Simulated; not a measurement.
**Simulated XPS, UPS and emission spectra of CBrF3**

Aim: the valence spectrum of CBrF3 from He I to hard X-rays, and which orbitals make each feature.

Calculated with an electronic-structure code; DFT, PBE, plane-wave PAW, default files, scalar-relativistic, in the first sound run; inputs show where later runs differ.

## (1) Starting point

The structure is monoclinic, space group P2_1/c (No. 14). The conventional cell has a = 7.962 Å, b = 5.853 Å, c = 8.146 Å, α = 90.00°, β = 111.72°, γ = 90.00°. Nearest to Br lie 1 C at 1.91 Å. Nearest to F lie 1 C at 1.33 Å. Nearest to F lie 1 C at 1.31 Å. Nearest to C lie 3 F at 1.31 to 1.33 Å and 1 Br at 1.91 Å. Farther neighbours and most contacts between anions are not listed.

## (2) Self-consistent run, DOS and bands

First the ground state, then the DOS by atom and shell, which the cross sections turn into spectra. The DOS is taken on a denser mesh than the density.

input.yaml reads:

```yaml
crystal:
  lattice:
    - [7.9616, 0.0, 0.0]
    - [0.0, 5.8533, 0.0]
    - [-3.0148630402, 0.0, 7.5675568613]
  atoms:
    - { symbol: Br, position: [0.6526, 0.6112, 0.2419] }
    - { symbol: Br, position: [0.3474, 0.1112, 0.2581] }
    - { symbol: Br, position: [0.3474, 0.3888, 0.7581] }
    - { symbol: Br, position: [0.6526, 0.8888, 0.7419] }
    - { symbol: F, position: [0.8255, 0.4452, 0.0408] }
    - { symbol: F, position: [0.1745, 0.9452, 0.4592] }
    - { symbol: F, position: [0.1745, 0.5548, 0.9592] }
    - { symbol: F, position: [0.8255, 0.0548, 0.5408] }
    - { symbol: F, position: [0.7244, 0.1859, 0.165] }
    - { symbol: F, position: [0.2756, 0.6859, 0.335] }
    - { symbol: F, position: [0.2756, 0.8141, 0.835] }
    - { symbol: F, position: [0.7244, 0.3141, 0.665] }
    - { symbol: F, position: [0.9601, 0.376, 0.3191] }
    - { symbol: F, position: [0.0399, 0.876, 0.1809] }
    - { symbol: F, position: [0.0399, 0.624, 0.6809] }
    - { symbol: F, position: [0.9601, 0.124, 0.8191] }
    - { symbol: C, position: [0.8023, 0.39, 0.1888] }
    - { symbol: C, position: [0.1977, 0.89, 0.3112] }
    - { symbol: C, position: [0.1977, 0.61, 0.8112] }
    - { symbol: C, position: [0.8023, 0.11, 0.6888] }
kpoints:
  mp_grid: { grid: [4, 4, 4] }
  band_path:
    path:
      - [0.0, 0.0, 0.0]
      - [0.0, 0.5, 0.0]
      - [0.0, 0.5, 0.5]
      - [0.0, 0.0, 0.5]
      - [0.0, 0.0, 0.0]
      - [-0.5, 0.0, 0.5]
      - [-0.5, 0.5, 0.5]
      - [0.0, 0.5, 0.0]
      - [-0.5, 0.5, 0.0]
      - [-0.5, 0.0, 0.0]
    npoints: 6
scf:
  occupations: { method: fermi_dirac, width: 0.02 }
  n_extra_bands: 40
hamiltonian:
  xc: pbe
  pseudopotentials: { kind: paw }
output:
  forces: true
  stress: true
  dos:
    projected:
      site_lists:
        Br1: [0, 1, 2, 3]
        F5: [4, 5, 6, 7]
        F9: [8, 9, 10, 11]
        F13: [12, 13, 14, 15]
        C17: [16, 17, 18, 19]
    de: 0.05
    e_range: [-30, 12]
    nscf_kmesh: { grid: [6, 6, 6] }
  fatbands: true
  write_density: true
  write_potential: true
  elf: true
  volumetric_format: npy
```

On the command line:

```console
dft run input.yaml --threads 2 --pin off --max-ram 6144MiB --backend cpu --events-out ev --progress --plain --runs-dir out
```

Numbers of over 12 decimals in the logs are rounded to 6 here.

The log of the run:

```text
scf.n_extra_bands = 40 over 64 filled bands (N_el = 128.0): the run solves 104 bands
Engine: dft, aarch64-unknown-linux-gnu
Pseudopotentials: kind: paw
Pseudopotential: Br, paw, valence charge 7, recommended cutoff 420 eV (normal), Br.paw
Pseudopotential: F, paw, valence charge 7, recommended cutoff 420 eV (normal), F.paw
Pseudopotential: C, paw, valence charge 4, recommended cutoff 420 eV (normal), C.paw
Functional definition: PBE
  parameter kappa = 0.804
  parameter beta = 0.066725
  exchange = pbe_x(kappa = kappa, mu = beta*pi^2/3)
  correlation = pbe_c(beta = beta)
Crystal: 20 atoms, lattice volume = 352.661 Å³
Basis set: ecut = 420 eV, 6897 PW (Γ), exchange–correlation on 108×80×120 points (8 copies of the dense FFT grid, shifted against one another)
Bands: 104, of which v1, the nominal top of the filled ones, is band 64 counted from 1 (63 counted from 0)
Symmetry: 4 space group operations
Space group: P21/c (ITA 14), of the structure as read, at distance tolerance 7.1e-5 Å
k-points: 30 of 64
Non-local potential: Br, projectors of the file, l = 0: 2, l = 1: 2, l = 2: 2
Non-local potential: F, projectors of the file, l = 0: 2, l = 1: 2, l = 2: 1
Non-local potential: C, projectors of the file, l = 0: 2, l = 1: 2, l = 2: 1
PAW form: soft (Blöchl's): semilocal exchange-correlation on the pseudo side does not see the compensation charge
PAW one-centre angular grid: Br, 110 points (default); XC on 64 Gauss nodes
PAW one-centre angular grid: F, 110 points (default); XC on 64 Gauss nodes
PAW one-centre angular grid: C, 110 points (default); XC on 64 Gauss nodes
Initial density: superposition of atomic densities (neutral atoms: chi_scale 0, normalization atom), corrected by the library's trained network
Initial wavefunctions: pseudopotential atomic-orbital guess
Functional: x = pbe(κ = 0.804, μ = 0.219515), c = pbe(β = 0.066725)
SCF iter   1: F=—  HF=-21829.868686 eV  |F-HF|=—  |Δ(HF+E_count)|=         —  Δρ=3.02e-3  dr2=3.86e-2  ethr=1.77e-3  ⟨swp⟩=7.0  Hψ=15724  notcnv=0  defer=164
preconditioner: auto → Resta (q_TF=auto, 2.304 Å⁻¹)  ε∞=2.6  [insulator: Δε(μ)=5.237 eV  Ē_g=16.142 eV  σ=0.020 eV  W_gap=1.00  n_scr=66 (ndim 8)  ℏωp=20.2 eV  f_vac=0.190  D(μ)=0.00/eV (n_scr^D=0)  ε∞_Penn≈2.6]
SCF iter   2: F=—  HF=-21829.864918 eV  |F-HF|=—  |Δ(HF+E_count)|=   3.77e-3  Δρ=1.73e-3  dr2=9.15e-3  ethr=3.02e-5  ⟨swp⟩=2.1  Hψ=5266  notcnv=0  defer=1080
SCF iter   3: F=—  HF=-21829.864641 eV  |F-HF|=—  |Δ(HF+E_count)|=   2.77e-4  Δρ=4.73e-4  dr2=1.36e-3  ethr=7.15e-6  ⟨swp⟩=2.0  Hψ=3480  notcnv=0  defer=1080
SCF iter   4: F=—  HF=-21829.864472 eV  |F-HF|=—  |Δ(HF+E_count)|=   1.69e-4  Δρ=1.65e-4  dr2=9.63e-5  ethr=1.07e-6  ⟨swp⟩=2.0  Hψ=3480  notcnv=0  defer=1080
SCF iter   5: F=—  HF=-21829.864481 eV  |F-HF|=—  |Δ(HF+E_count)|=   9.00e-6  Δρ=9.84e-5  dr2=2.26e-5  ethr=7.52e-8  ⟨swp⟩=2.0  Hψ=3925  notcnv=0  defer=1080
SCF iter   6: F=—  HF=-21829.864482 eV  |F-HF|=—  |Δ(HF+E_count)|=   9.09e-7  Δρ=2.83e-5  dr2=2.23e-6  ethr=1.77e-8  ⟨swp⟩=2.0  Hψ=3762  notcnv=0  defer=1080
SCF iter   7: F=—  HF=-21829.864482 eV  |F-HF|=—  |Δ(HF+E_count)|=   3.20e-7  Δρ=5.41e-6  dr2=1.08e-7  ethr=1.74e-9  ⟨swp⟩=2.0  Hψ=3537  notcnv=0  defer=1080
SCF iter   8: F=-21829.864482 eV  HF=-21829.864482 eV  |F-HF|=5.06e-9  |Δ(HF+E_count)|=   1.31e-7  Δρ=1.22e-6  dr2=5.23e-9  ethr=7.81e-11  ⟨swp⟩=17.2  Hψ=26140  notcnv=0
SCF 1 converged in 8 iterations: F = -21829.864482 eV  dr2 = 5.23e-9
  greatest PAW one-centre occupation: 0.935 electrons in one spin orbital (limit 2), on the F atom at site 15 (counted from 0), in its partial waves of l = 0
NSCF: frozen V_eff on 55 k-points
NSCF: frozen V_eff on 80 k-points
SCF converged after 8 iterations
Free energy (F): -21829.864482 eV
Harris-Foulkes:  -21829.864482 eV  (|F-HF|=5.06e-9)
Internal energy: -21829.864482 eV  (E = F + TS)
E sigma→0 (E₀):  -21829.864482 eV
Fermi energy:    2.661794 eV
--- Per-component energies (eV) ---
  E_band       = -1159.805134
  E_kinetic    = 3360.348767
  E_local      = -12426.708964  (includes V_loc(G=0)·N_el)
  E_nonlocal   = 1266.505984
  E_hartree    = 4682.951684
  E_xc         = -2193.052517
  E_vxc        = -1860.842773  (∫ρ·V_xc dr)
  E_paw        = -11789.280143  (= ΣΔE_a)
  E_vpaw       = -865.037012  (= ΣTr[D̂ρ^β])
  E_aug_tail   = 0.024390  (compensation charges beyond the density's cutoff)
  E_ewald      = -4730.653684
  E_smearing   = -0.000000  (= −TS)
  E_closure    = 0.000000  (closes the sum)
  Σ components = -21829.864482   (vs F -21829.864482, Δ=0.00e0)
--- Forces (eV/Å), atoms counted from 1 ---
  atom   1  Br    -0.48787857     0.48730228     0.16149128
  atom   2  Br     0.48787857     0.48730228    -0.16149128
  atom   3  Br     0.48787857    -0.48730228    -0.16149128
  atom   4  Br    -0.48787857    -0.48730228     0.16149128
  atom   5  F      0.48548302     0.30684131    -0.55435952
  atom   6  F     -0.48548302     0.30684131     0.55435952
  atom   7  F     -0.48548302    -0.30684131     0.55435952
  atom   8  F      0.48548302    -0.30684131    -0.55435952
  atom   9  F     -0.42340301    -0.76501012    -0.06810206
  atom  10  F      0.42340301    -0.76501012     0.06810206
  atom  11  F      0.42340301     0.76501012     0.06810206
  atom  12  F     -0.42340301     0.76501012    -0.06810206
  atom  13  F      0.83620642     0.02679467     0.81863843
  atom  14  F     -0.83620642     0.02679467    -0.81863843
  atom  15  F     -0.83620642    -0.02679467    -0.81863843
  atom  16  F      0.83620642    -0.02679467     0.81863843
  atom  17  C     -0.41416190    -0.04500033    -0.35199187
  atom  18  C      0.41416190    -0.04500033     0.35199187
  atom  19  C      0.41416190     0.04500033     0.35199187
  atom  20  C     -0.41416190     0.04500033    -0.35199187
  max |Σ_I F_I| component: 1.25e-16 eV/Å
--- Stress (GPa, compression-positive) ---
        4.823814      -0.000000       0.320752
       -0.000000       4.296458       0.000000
        0.320752       0.000000       4.099857
  P = ⅓ Tr σ = 4.4067 GPa (44.067 kbar)
--- Band table (eV; the first three rows and the last of 30) ---
  k-point 0: bands = [... 60 lower, -0.1611, -0.0807, -0.0170, -0.0125, 5.2338, 5.5460, 5.7646, 5.8924, ... 36 higher]
  k-point 1: bands = [... 60 lower, -0.1260, -0.1052, -0.0799, 0.0165, 5.2662, 5.4844, 5.8216, 5.8973, ... 36 higher]
  k-point 2: bands = [... 60 lower, -0.1313, -0.1313, -0.0220, -0.0220, 5.3611, 5.3611, 5.8875, 5.8875, ... 36 higher]
  k-point 29: bands = [... 60 lower, -0.2229, -0.2229, -0.0677, -0.0677, 5.5288, 5.5288, 5.7175, 5.7175, ... 36 higher]
```

The job ended after 3.6 min (2 threads of Arm Neoverse V1, shared host; peak memory 1.9 GiB).

This step gave:

```
free energy                                    : -21829.8645 eV
Fermi energy                                   : 2.662 eV
symmetry operations                            : 4
pressure                                       : 4.407 GPa
gap on the k-mesh                              : 5.190 eV
zero of energy                                 : valence-band maximum
share of occupied states in no projected shell : 0.0068 of the occupied states in the window
gap on the path                                : 5.181 eV
least direct gap on the path                   : 5.232 eV
valence top on path                            : 0.0094 eV
```

The electronic bands at the labelled points (eV, zero at the valence-band maximum; v1 is the highest filled band, c1 the lowest empty one):

```csv
point,v4,v3,v2,v1,c1,c2,c3,c4
Γ,-0.20,-0.12,-0.06,-0.06,5.19,5.50,5.72,5.85
halfway,-0.34,-0.22,-0.05,-0.02,5.29,5.58,5.81,5.86
Z,-0.32,-0.32,-0.03,-0.03,5.58,5.58,5.78,5.78
halfway,-0.33,-0.33,-0.07,-0.07,5.58,5.58,5.75,5.75
D,-0.31,-0.31,-0.15,-0.15,5.58,5.58,5.72,5.72
halfway,-0.24,-0.24,-0.11,-0.11,5.39,5.39,5.85,5.85
B,-0.17,-0.17,-0.07,-0.07,5.32,5.32,5.84,5.84
halfway,-0.17,-0.15,-0.12,-0.03,5.22,5.44,5.78,5.85
Γ,-0.20,-0.12,-0.06,-0.06,5.19,5.50,5.72,5.85
halfway,-0.18,-0.12,-0.12,-0.04,5.27,5.49,5.83,5.85
A,-0.16,-0.16,-0.07,-0.07,5.41,5.41,5.88,5.88
halfway,-0.22,-0.22,-0.09,-0.09,5.41,5.41,5.82,5.82
E,-0.27,-0.27,-0.11,-0.11,5.49,5.49,5.67,5.67
halfway,-0.30,-0.30,-0.06,-0.06,5.53,5.53,5.73,5.73
Z,-0.32,-0.32,-0.03,-0.03,5.58,5.58,5.78,5.78
halfway,-0.32,-0.32,-0.01,-0.01,5.55,5.55,5.74,5.74
C2,-0.32,-0.32,-0.01,-0.01,5.52,5.52,5.69,5.69
halfway,-0.38,-0.21,-0.08,0.00,5.32,5.58,5.76,5.84
Y2,-0.26,-0.12,-0.10,-0.08,5.29,5.58,5.83,5.86
```

Of the projections kept (Br s, Br p, F s, F p, C s, C p, not projected), the largest for each band there; the rest of the weight can lie on other orbitals:

| point | v4 | v3 | v2 | v1 | c1 | c2 | c3 | c4 |
| --- | --- | --- | --- | --- | --- | --- | --- | --- |
| Γ | Br p 0.92 | Br p 0.94 | Br p 0.96 | Br p 0.93 | Br p 0.41 | Br p 0.40 | Br p 0.32 | Br p 0.38 |
| Z | Br p 0.91 | Br p 0.91 | Br p 0.95 | Br p 0.95 | Br p 0.40 | Br p 0.40 | Br p 0.39 | Br p 0.39 |
| D | Br p 0.93 | Br p 0.93 | Br p 0.94 | Br p 0.94 | Br p 0.39 | Br p 0.39 | Br p 0.40 | Br p 0.40 |
| B | Br p 0.91 | Br p 0.91 | Br p 0.95 | Br p 0.95 | Br p 0.40 | Br p 0.40 | Br p 0.37 | Br p 0.37 |
| Γ | Br p 0.92 | Br p 0.94 | Br p 0.96 | Br p 0.93 | Br p 0.41 | Br p 0.40 | Br p 0.32 | Br p 0.38 |
| A | Br p 0.92 | Br p 0.92 | Br p 0.96 | Br p 0.96 | Br p 0.40 | Br p 0.40 | Br p 0.39 | Br p 0.39 |

The DOS has structure finer than the step of the table below, so its rows give means over 1 eV, whole bins alone (the curve runs from -27.4 to 13.7 eV). Peaks (eV: height): total -26.8: 63.2, -14.1: 66.1, -8.1: 75.6, -3.6: 64.2; F 2p -8.1: 53.1, -4.7: 38.6, -3.6: 61.7, -2.9: 43.5; Br 4p -2.4: 13.8, -0.5: 30.8, -0.1: 31.4, 5.8: 9.33; C 2p -14.1: 10.2, -8.1: 13.1, -7.2: 9.94, 9.4: 9.09; F 2s -26.8: 42.7, -24.5: 35.6, -24.3: 35.2, -10.4: 11.2.

DOS against E, zero at the valence-band maximum; means over each step; values in states/eV/cell:

| E (eV) | total | F 2p | Br 4p | C 2p | F 2s | Br 4s | C 2s |
| --- | --- | --- | --- | --- | --- | --- | --- |
| -26 | 0 | 0 | 0 | 0 | 0 | 0 | 0 |
| -25 | 1.21 | 0.0211 | 2.8e-4 | 0.204 | 0.983 | 0 | 4.1e-4 |
| -24 | 14.8 | 0.254 | 0.00297 | 2.41 | 12.0 | 9.0e-5 | 0.00261 |
| -23 | 0 | 0 | 0 | 0 | 0 | 0 | 0 |
| -22 | 0 | 0 | 0 | 0 | 0 | 0 | 0 |
| -21 | 0 | 0 | 0 | 0 | 0 | 0 | 0 |
| -20 | 0 | 0 | 0 | 0 | 0 | 0 | 0 |
| -19 | 0 | 0 | 0 | 0 | 0 | 0 | 0 |
| -18 | 0 | 0 | 0 | 0 | 0 | 0 | 0 |
| -17 | 0 | 0 | 0 | 0 | 0 | 0 | 0 |
| -16 | 0 | 0 | 0 | 0 | 0 | 0 | 0 |
| -15 | 0 | 0 | 0 | 0 | 0 | 0 | 0 |
| -14 | 8.00 | 0.342 | 0.117 | 1.24 | 0.267 | 5.40 | 0.597 |
| -13 | 0 | 0 | 0 | 0 | 0 | 0 | 0 |
| -12 | 0 | 0 | 0 | 0 | 0 | 0 | 0 |
| -11 | 0.999 | 0.551 | 0.0160 | 0.0119 | 0.199 | 0.0948 | 0.109 |
| -10 | 7.00 | 3.79 | 0.0889 | 0.107 | 1.43 | 0.693 | 0.781 |
| -9 | 0 | 0 | 0 | 0 | 0 | 0 | 0 |
| -8 | 16.0 | 11.3 | 0.0712 | 2.76 | 1.59 | 0.00636 | 0.00258 |
| -7 | 8.00 | 3.67 | 1.14 | 1.70 | 0.0318 | 1.20 | 0.150 |
| -6 | 0 | 0 | 0 | 0 | 0 | 0 | 0 |
| -5 | 10.4 | 10.2 | 0.0662 | 0.0117 | 0.00620 | 0.00357 | 0.00401 |
| -4 | 20.2 | 19.3 | 0.650 | 0.0931 | 0.0123 | 0.00817 | 0.00626 |
| -3 | 10.2 | 9.71 | 0.352 | 0.0428 | 0.00234 | 0.00830 | 0.0161 |
| -2 | 7.28 | 3.76 | 2.85 | 0.316 | 0.00663 | 0.0914 | 0.163 |
| -1 | 3.73 | 0.283 | 3.38 | 0.0377 | 0.00838 | 0.00322 | 0.00210 |
| 0 | 12.3 | 0.693 | 11.4 | 0.108 | 0.0199 | 0.0131 | 0.00901 |
| 1 | 0 | 0 | 0 | 0 | 0 | 0 | 0 |
| 2 | 0 | 0 | 0 | 0 | 0 | 0 | 0 |
| 3 | 0 | 0 | 0 | 0 | 0 | 0 | 0 |
| 4 | 0 | 0 | 0 | 0 | 0 | 0 | 0 |
| 5 | 2.64 | 0.185 | 1.05 | 0.501 | 0.00131 | 0.112 | 0.394 |
| 6 | 5.36 | 0.412 | 2.08 | 1.05 | 0.00923 | 0.267 | 0.952 |
| 7 | 0.240 | 0.00923 | 0.00945 | 0.0295 | 0.00492 | 0.00110 | 0.0134 |
| 8 | 4.11 | 0.376 | 0.0517 | 1.08 | 0.156 | 0.00510 | 0.196 |
| 9 | 12.0 | 1.65 | 0.213 | 4.52 | 0.571 | 0.0103 | 0.265 |
| 10 | 9.16 | 1.10 | 0.137 | 2.48 | 0.322 | 0.00935 | 0.295 |
| 11 | 11.2 | 1.08 | 0.0652 | 1.47 | 0.278 | 0.0164 | 0.811 |
| 12 | 12.5 | 1.14 | 0.0530 | 1.06 | 0.251 | 0.0155 | 0.859 |
| 13 | 13.3 | 0.554 | 0.0437 | 0.737 | 0.129 | 0.00849 | 0.291 |

This run's widths, added to any smearing of the DOS itself: Gaussian 0.15 eV, Lorentzian 0.2 eV plus 0.03 an eV of depth. Intensity against binding energy, zero at the valence-band maximum; values in % of the maximum within 13 eV:

```
binding energy (eV)  21.2 eV  100 eV  600 eV  1486.7 eV  9251.7 eV
                 -1     2.13   0.690    2.18       1.92       1.90
                  0     59.2    6.64    59.2       59.5       59.5
                  1     10.1    2.67    10.1       9.24       9.08
                  2     15.6    10.5    14.6       9.72       8.79
                  3     49.0    56.8    42.4       14.0       4.99
                  4     39.4    45.2    34.2       11.6       4.46
                  5     23.1    27.5    20.1       6.30       2.18
                  6     4.42    4.41    4.42       2.26       2.66
                  7     31.2    23.0    31.0       22.0       39.1
                  8     53.5    55.4    58.0       25.9       16.6
                  9     6.21    6.68    7.92       4.03       3.82
                 10     8.14    11.5    19.4       11.8       14.5
                 11     4.00    5.71    9.86       6.18       8.14
                 12        -    1.43    2.95       2.25       4.34
                 13        -    1.30    4.49       4.46       11.6
                 14        -    7.75    39.0       43.4        123
                 15        -    1.18    5.07       5.32       14.3
                 16        -   0.515    1.81       1.67       3.85
                 17        -   0.387    1.28       1.04       1.94
                 18        -   0.361    1.23      0.914       1.34
                 19        -   0.390    1.41      0.994       1.17
                 20        -   0.483    1.87       1.28       1.26
                 21        -   0.698    2.87       1.92       1.68
                 22        -    1.25    5.38       3.57       2.89
                 23        -    3.30    14.7       9.70       7.54
                 24        -    18.8    85.1       56.2       43.0
                 25        -    9.49    42.4       28.0       21.4
                 26        -    5.62    23.3       15.2       11.6
                 27        -    11.5    46.0       29.9       22.6
```

Maxima picked by a test of local sharpness, so broad peaks and shoulders can be missing; peaks within 0.45 eV of a curve's cut are left out. Valence peaks, by row, the first 40 of 51 rows:

| photon energy (eV) | binding energy (eV) | height (% of the maximum within 13 eV) | main shell | its share (%) |
| --- | --- | --- | --- | --- |
| 21.2 | 10.38 | 19.49 | F 2p | 87.28 |
| 21.2 | 8.13 | 64.72 | F 2p | 74.03 |
| 21.2 | 7.13 | 39.45 | F 2p | 50.45 |
| 21.2 | 4.58 | 67.5 | F 2p | 97.71 |
| 21.2 | 3.63 | 87.08 | F 2p | 92.8 |
| 21.2 | 2.88 | 58.24 | F 2p | 93.02 |
| 21.2 | 2.38 | 63.81 | F 2p | 48.75 |
| 21.2 | 0.3802 | 100 | Br 4p | 94.15 |
| 100 | 26.78 | 13.4 | F 2s | 73.77 |
| 100 | 24.33 | 25.15 | F 2s | 91.19 |
| 100 | 14.08 | 8.15 | Br 4s | 45.18 |
| 100 | 10.38 | 28.6 | F 2p | 73.21 |
| 100 | 8.13 | 67.28 | F 2p | 87.62 |
| 100 | 7.13 | 28.89 | F 2p | 84.77 |
| 100 | 4.58 | 81.39 | F 2p | 99.69 |
| 100 | 3.63 | 100 | F 2p | 99.41 |
| 100 | 2.88 | 67.06 | F 2p | 99.39 |
| 100 | 2.38 | 41.28 | F 2p | 92.71 |
| 100 | 0.4302 | 12.09 | F 2p | 50.95 |
| 600 | 26.78 | 53.75 | F 2s | 90.25 |
| 600 | 24.33 | 113.8 | F 2s | 98.88 |
| 600 | 14.08 | 41.16 | Br 4s | 80.13 |
| 600 | 10.38 | 49.56 | F 2s | 49.84 |
| 600 | 8.13 | 70.15 | F 2p | 58.24 |
| 600 | 7.13 | 39.22 | F 2p | 43.28 |
| 600 | 4.58 | 58.19 | F 2p | 96.64 |
| 600 | 3.63 | 75.11 | F 2p | 91.73 |
| 600 | 2.88 | 50.41 | F 2p | 91.63 |
| 600 | 2.38 | 59.13 | Br 4p | 50.39 |
| 600 | 0.3802 | 100 | Br 4p | 94.86 |
| 1487 | 26.78 | 34.85 | F 2s | 92.41 |
| 1487 | 24.33 | 75.11 | F 2s | 99.43 |
| 1487 | 14.08 | 45.77 | Br 4s | 89.57 |
| 1487 | 10.38 | 30.39 | F 2s | 53.97 |
| 1487 | 8.13 | 30.97 | F 2s | 56.93 |
| 1487 | 7.13 | 28 | Br 4s | 45.59 |
| 1487 | 4.58 | 17.29 | F 2p | 89.24 |
| 1487 | 3.63 | 25.15 | F 2p | 75.16 |
| 1487 | 2.88 | 16.9 | F 2p | 74.96 |
| 1487 | 2.38 | 40.39 | Br 4p | 76.31 |

(Continued in part 2 of 4.)

[Logs are printed without paths, hosts, clocks, repeated set-up lines and the standing remarks that a program may print on its own settings, such as how far it seeks lower states.]

[Hosts, paths, dates, database ids (printed as entryN), source tags and the programs' standing remarks are cut or masked in the printed files.]

[Maps of the electrostatic potential energy from the program leave out the sawtooth potential of an applied field or a dipole correction, so their vacuum need not be flat; work functions include it.]

[Peak lists hold at most the 14 tallest peaks of each spectrum; further lines can be left out.]
